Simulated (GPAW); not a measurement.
# AlN (P6_3/mmc): changed settings of a GW run in GPAW

A base run on AlN (P6_3/mmc), then changed inputs.

Program: GPAW 26.7.0. Level of theory: LDA and many-body steps on it, plane waves. Results are calculated unless marked as measured.

## (1) The structure

The structure is hexagonal, space group P6_3/mmc (No. 194). Conventional cell: a = 3.312 Å, b = 3.312 Å, c = 4.188 Å, α = 90.00°, β = 90.00°, γ = 120.00°. Al has 5 N at 1.91 to 2.09 Å nearest. Nearest to N lie 5 Al at 1.91 to 2.09 Å. Farther neighbours and most contacts between anions are not listed.

As a file:

```cif
data_structure
_symmetry_space_group_name_H-M 'P6_3/mmc'
_symmetry_Int_Tables_number 194
_cell_length_a 3.3121
_cell_length_b 3.3121
_cell_length_c 4.1876
_cell_angle_alpha 90.000
_cell_angle_beta 90.000
_cell_angle_gamma 120.000
_cell_volume 39.78
loop_
_atom_site_label
_atom_site_type_symbol
_atom_site_symmetry_multiplicity
_atom_site_Wyckoff_symbol
_atom_site_fract_x
_atom_site_fract_y
_atom_site_fract_z
_atom_site_occupancy
Al1 Al 2 d 0.33333 0.66667 0.75000 1
N1 N 2 c 0.33333 0.66667 0.25000 1
```

The cell and positions are those that the Materials Project relaxed with its own functionals (PBE, PBE+U or r2SCAN), kept fixed. This is not the form that AlN usually takes at ambient conditions.

## (2) Base

This step: GPAW 26.7.0; G0W0 on LDA, plane waves, PAW.

Now the one-shot GW correction: screening in the RPA, then the self-energy of the levels asked for.

Input file run.py:

```python
import json
import numpy as np
from gpaw.mpi import world
from gpaw.response.g0w0 import G0W0

gw = G0W0('full.gpw',
    filename='gw',
    kpts=[0],
    bands=(6, 10),
    ecut=60,
    nbands=41,
    integrate_gamma='WS',
    ppa=True)
gw.calculate()
res = {mode: {k: v for k, v in r.items() if k != 'sigma_eskwn'}
       for mode, r in gw.all_results.items()}

if world.rank == 0:
    with open('result.json', 'w') as f:
        json.dump(res, f, default=lambda x: x.tolist())
```

Command:

```
$ mpirun -n 4 gpaw python run.py
```

Numbers of over 12 decimals in the logs are rounded to 6 here.

The log of the run:

```text
Using integrator: PointIntegrator
FrequencyGridDescriptor(from 0.000+0.000j to 0.000+27.211j eV, 2 points)
Nonperiodic BCs:  [False False False]
Using integrator: PointIntegrator
FrequencyGridDescriptor(from 0.000+0.000j to 0.000+27.211j eV, 2 points)
Nonperiodic BCs:  [False False False]
  ___  _ _ _
 |   || | | |
 | | || | | |
 |__ ||_____|
 |___|

BZ k-points: Symmetries present (total): 12

  [... matrices ...]
36 k-points: 3 x 3 x 4 Monkhorst-Pack grid + [0.000000,0.000000,1/8]
10 k-points in the irreducible part of the Brillouin zone
       k-points in crystal coordinates                weights
   0:     0.00000000    0.00000000    0.00000000          1/36
   1:     0.00000000    0.00000000    0.25000000          2/36
   2:     0.00000000    0.00000000    0.50000000          1/36
   3:     0.33333333    0.00000000   -0.25000000          6/36
   4:     0.33333333    0.00000000    0.00000000          6/36
   5:     0.33333333    0.00000000    0.25000000          6/36
   6:     0.33333333    0.00000000    0.50000000          6/36
   7:     0.33333333    0.33333333    0.00000000          2/36
   8:     0.33333333    0.33333333    0.25000000          4/36
   9:     0.33333333    0.33333333    0.50000000          2/36

Distributing spins, k-points and bands (1 x 1 x 4) over 4 processes
Number of blocks: 1

Quasi particle states:
k-points (IBZ indices): [0]
Band range: (6, 10)
  [... matrices ...]
Computational parameters:
Plane wave cut-off: 60 eV
Number of bands: 41
Coulomb cutoff: None
Broadening: 0.1 eV

fxc modes: GW
Kernel: RPA
Using Godby-Needs plasmon-pole approximation:
  Fitting energy: i*E0, E0 = 1.000 Hartree
Summing all q:

Calculating screened Coulomb potential
No Coulomb truncation
FrequencyGridDescriptor(from 0.000+0.000j to 0.000+27.211j eV, 2 points)
Removing empty qpoint cache files...

Calculating chi0 body with:
    Ground state adapter containing:
    Number of spins: 1
    Number of kpoints: 36
    Number of irreducible kpoints: 10
    Number of completely occupied states: 8
    Number of partially occupied states: 8
    Occupied states memory: 1.171875 M / cpu

    Linear response parametrization:
    q_c: [0.0, 0.0, 0.0]
    Number of frequency points: 2
    Planewave cutoff: 60.0
    Number of bands: 41
    Number of planewaves: 41
    Broadening (eta): 1e-06
    comm.size: 4
    kncomm.size: 4
    blockcomm.size: 1

    Memory estimate of potentially large arrays:
        chi0_wGG: 0.051300 M / cpu
Integrating chi0 body.

Symmetries of q_c:
    Direct symmetries (Uq -> q): 12
    Indirect symmetries (TUq -> q): 0
In total 12 allowed symmetries.

  [... matrices ...]
10 groups of equivalent kpoints. 72.222222% reduction.

Integral kind: response function
Integrating chi0 head and wings.

Symmetries of q_c:
    Direct symmetries (Uq -> q): 12
    Indirect symmetries (TUq -> q): 0
In total 12 allowed symmetries.

  [... matrices ...]
10 groups of equivalent kpoints. 72.222222% reduction.

Integral kind: response function wings

Calculating chi0 body with:
    Ground state adapter containing:
    Number of spins: 1
    Number of kpoints: 36
    Number of irreducible kpoints: 10
    Number of completely occupied states: 8
    Number of partially occupied states: 8
    Occupied states memory: 1.171875 M / cpu

[... the further q-points ...]

Results:
f:      Occupation numbers
eps:     KS-eigenvalues [eV]
vxc:     KS vxc [eV]
exx:     Exact exchange [eV]
sigma:   Self-energies [eV]
dsigma:  Self-energy derivatives
Z:       Renormalization factors
qp:      QP-energies [eV]

k-point 0 (0): (0.000, 0.000, 0.000)                GW
band       f     eps     vxc     exx   sigma  dsigma       Z      qp
                                                                   GW
   6   1.000   6.064 -17.561 -21.451   3.783  -0.248   0.801   5.978
   7   1.000   7.696 -18.539 -21.773   3.501  -0.242   0.805   7.912
   8   0.000  10.956 -14.565  -9.600  -3.569  -0.205   0.830  12.113
   9   0.000  11.922 -13.962  -8.323  -3.788  -0.194   0.837  13.472
```

Wall time 8.2 s (4 MPI ranks of Arm Neoverse V1, shared host); peak memory 0.94 GiB.

This step gave:

```
G0W0 gap on the points computed              : 4.201 eV
least direct G0W0 gap on the computed points : 4.201 eV
Z at the valence top                         : 0.8048
Z at the conduction bottom                   : 0.8298
starting gap on the mesh                     : 3.259 eV
k of the valence top                         : 0, 0, 0
k of the conduction bottom                   : 0, 0, 0
```

The gap on the mesh goes from 3.26 eV to 4.20 eV, a correction of +0.94 eV.

## (3) Fit frequency of the plasmon pole

run.py, as its differences from that of step 2:

```diff
@@ -9,6 +9,7 @@
     bands=(6, 10),
-    ecut=60,
-    nbands=41,
+    ecut=80,
+    nbands=64,
     integrate_gamma='WS',
-    ppa=True)
+    ppa=True,
+    E0=10.0)
 gw.calculate()
```

Command:

```
$ mpirun -n 4 gpaw python run.py
```

The log of the run:

```text
Using integrator: PointIntegrator
FrequencyGridDescriptor(from 0.000+0.000j to 0.000+10.000j eV, 2 points)
Nonperiodic BCs:  [False False False]
Using integrator: PointIntegrator
FrequencyGridDescriptor(from 0.000+0.000j to 0.000+10.000j eV, 2 points)
Nonperiodic BCs:  [False False False]
  ___  _ _ _
 |   || | | |
 | | || | | |
 |__ ||_____|
 |___|

BZ k-points: Symmetries present (total): 12

  [... matrices ...]
36 k-points: 3 x 3 x 4 Monkhorst-Pack grid + [0.000000,0.000000,1/8]
10 k-points in the irreducible part of the Brillouin zone
       k-points in crystal coordinates                weights
   0:     0.00000000    0.00000000    0.00000000          1/36
   1:     0.00000000    0.00000000    0.25000000          2/36
   2:     0.00000000    0.00000000    0.50000000          1/36
[...]
8:     0.33333333    0.33333333    0.25000000          4/36
   9:     0.33333333    0.33333333    0.50000000          2/36

Distributing spins, k-points and bands (1 x 1 x 4) over 4 processes
Number of blocks: 1

Quasi particle states:
k-points (IBZ indices): [0]
Band range: (6, 10)
  [... matrices ...]
Computational parameters:
Plane wave cut-off: 80 eV
Number of bands: 64
Coulomb cutoff: None
Broadening: 0.1 eV

fxc modes: GW
Kernel: RPA
Using Godby-Needs plasmon-pole approximation:
  Fitting energy: i*E0, E0 = 0.367 Hartree
Summing all q:

Calculating screened Coulomb potential
No Coulomb truncation
FrequencyGridDescriptor(from 0.000+0.000j to 0.000+10.000j eV, 2 points)
Removing empty qpoint cache files...

Calculating chi0 body with:
    Ground state adapter containing:
    Number of spins: 1
    Number of kpoints: 36
    Number of irreducible kpoints: 10
    Number of completely occupied states: 8
    Number of partially occupied states: 8
    Occupied states memory: 1.171875 M / cpu

    Linear response parametrization:
    q_c: [0.0, 0.0, 0.0]
    Number of frequency points: 2
    Planewave cutoff: 80.0
    Number of bands: 64
    Number of planewaves: 61
    Broadening (eta): 1e-06
    comm.size: 4
    kncomm.size: 4
    blockcomm.size: 1

    Memory estimate of potentially large arrays:
        chi0_wGG: 0.113556 M / cpu
Integrating chi0 body.

Symmetries of q_c:
    Direct symmetries (Uq -> q): 12
    Indirect symmetries (TUq -> q): 0
In total 12 allowed symmetries.

  [... matrices ...]
10 groups of equivalent kpoints. 72.222222% reduction.

Integral kind: response function
Integrating chi0 head and wings.

Symmetries of q_c:
    Direct symmetries (Uq -> q): 12
    Indirect symmetries (TUq -> q): 0
In total 12 allowed symmetries.

  [... matrices ...]
10 groups of equivalent kpoints. 72.222222% reduction.

Integral kind: response function wings

Calculating chi0 body with:
    Ground state adapter containing:
    Number of spins: 1
    Number of kpoints: 36
    Number of irreducible kpoints: 10
    Number of completely occupied states: 8
    Number of partially occupied states: 8
    Occupied states memory: 1.171875 M / cpu

[... the further q-points ...]

Results:
f:      Occupation numbers
eps:     KS-eigenvalues [eV]
vxc:     KS vxc [eV]
exx:     Exact exchange [eV]
sigma:   Self-energies [eV]
dsigma:  Self-energy derivatives
Z:       Renormalization factors
qp:      QP-energies [eV]

k-point 0 (0): (0.000, 0.000, 0.000)                GW
band       f     eps     vxc     exx   sigma  dsigma       Z      qp
                                                                   GW
   6   1.000   6.064 -17.561 -21.451   3.573  -0.279   0.782   5.816
   7   1.000   7.696 -18.539 -21.773   3.212  -0.272   0.786   7.679
   8   0.000  10.956 -14.565  -9.600  -3.621  -0.231   0.813  12.047
   9   0.000  11.922 -13.962  -8.323  -3.903  -0.215   0.823  13.350
```

Elapsed: 9.8 s, on 4 MPI ranks; peak memory 0.95 GiB.

This step gave:

```yaml
g0w0_gap_on_the_points_computed: 4.367 eV
least_direct_g0w0_gap_on_the_computed_points: 4.367 eV
z_at_the_valence_top: 0.7859
z_at_the_conduction_bottom: 0.8125
starting_gap_on_the_mesh: 3.259 eV
k_of_the_valence_top: 0, 0, 0
k_of_the_conduction_bottom: 0, 0, 0
```

Against G0W0 in GPAW (3×3×4 mesh, 41 bands, screening to 60 eV, Godby-Needs plasmon pole), the gap moves by +0.166 eV.

## (4) Unknown treatment of q = 0

run.py, as its differences from that of step 3:

```diff
@@ -11,5 +11,4 @@
     nbands=64,
-    integrate_gamma='WS',
-    ppa=True,
-    E0=10.0)
+    integrate_gamma='analytic',
+    ppa=True)
 gw.calculate()
```

Command:

```
$ mpirun -n 4 gpaw python run.py
```

The log of the run:

```text

--- the script ended with ---
KeyError: 'analytic'
```

Elapsed: 12 s, on 4 MPI ranks; peak memory 0.48 GiB.

The run stopped with an error after 12 s.

The fault put into this input: unknown treatment of q = 0.

## (5) The runs together

Times are wall times on 4 MPI ranks of Arm Neoverse V1, shared host, good to a factor of about two.

```
                              run   mesh  bands  screening cutoff (eV)  DFT gap (eV)  gap on the mesh (eV)  direct (eV)   time
                             base  3×3×4     41                     60         3.259                 4.201        4.201  8.2 s
fit frequency of the plasmon pole  3×3×4     64                     80         3.259                 4.367        4.367  9.8 s
```

## (6) Results

```json
{
  "base": "4.201 eV",
  "fit frequency of the plasmon pole": "4.367 eV",
  "known limits": "not at the basis limit; coarse k mesh"
}
```

In words: Fit frequency of the plasmon pole: +0.166 eV against base (keys changed: ecut_chi, nbands and E0; the shift is their joint effect). Bands and cutoff are finite, so the gap is not at the basis limit. The miss can reach some tenths of an eV and take either sign; the mesh is an error of its own. These stock PAW sets were not made for GW. In the G0W0 runs levels were corrected at 1 k point alone, so a gap called «on the mesh» is the least over those, and an edge elsewhere would be missed. The 3×3×4 mesh is coarse for this cell, which bears on the long-range parts of exchange and screening.

[Paths, hosts, dates, memory and timing lines, banners, echoed tables and standing remarks are left out of the program output.]

[Logs are printed without paths, hosts, clocks, repeated set-up lines and the standing remarks that a program may print on its own settings, such as how far it seeks lower states.]

[Runs of the session that timed out or met a known fault of the program may be left out.]

[Hosts, paths, dates, database ids (printed as entryN), source tags and the programs' standing remarks are cut or masked in the printed files.]
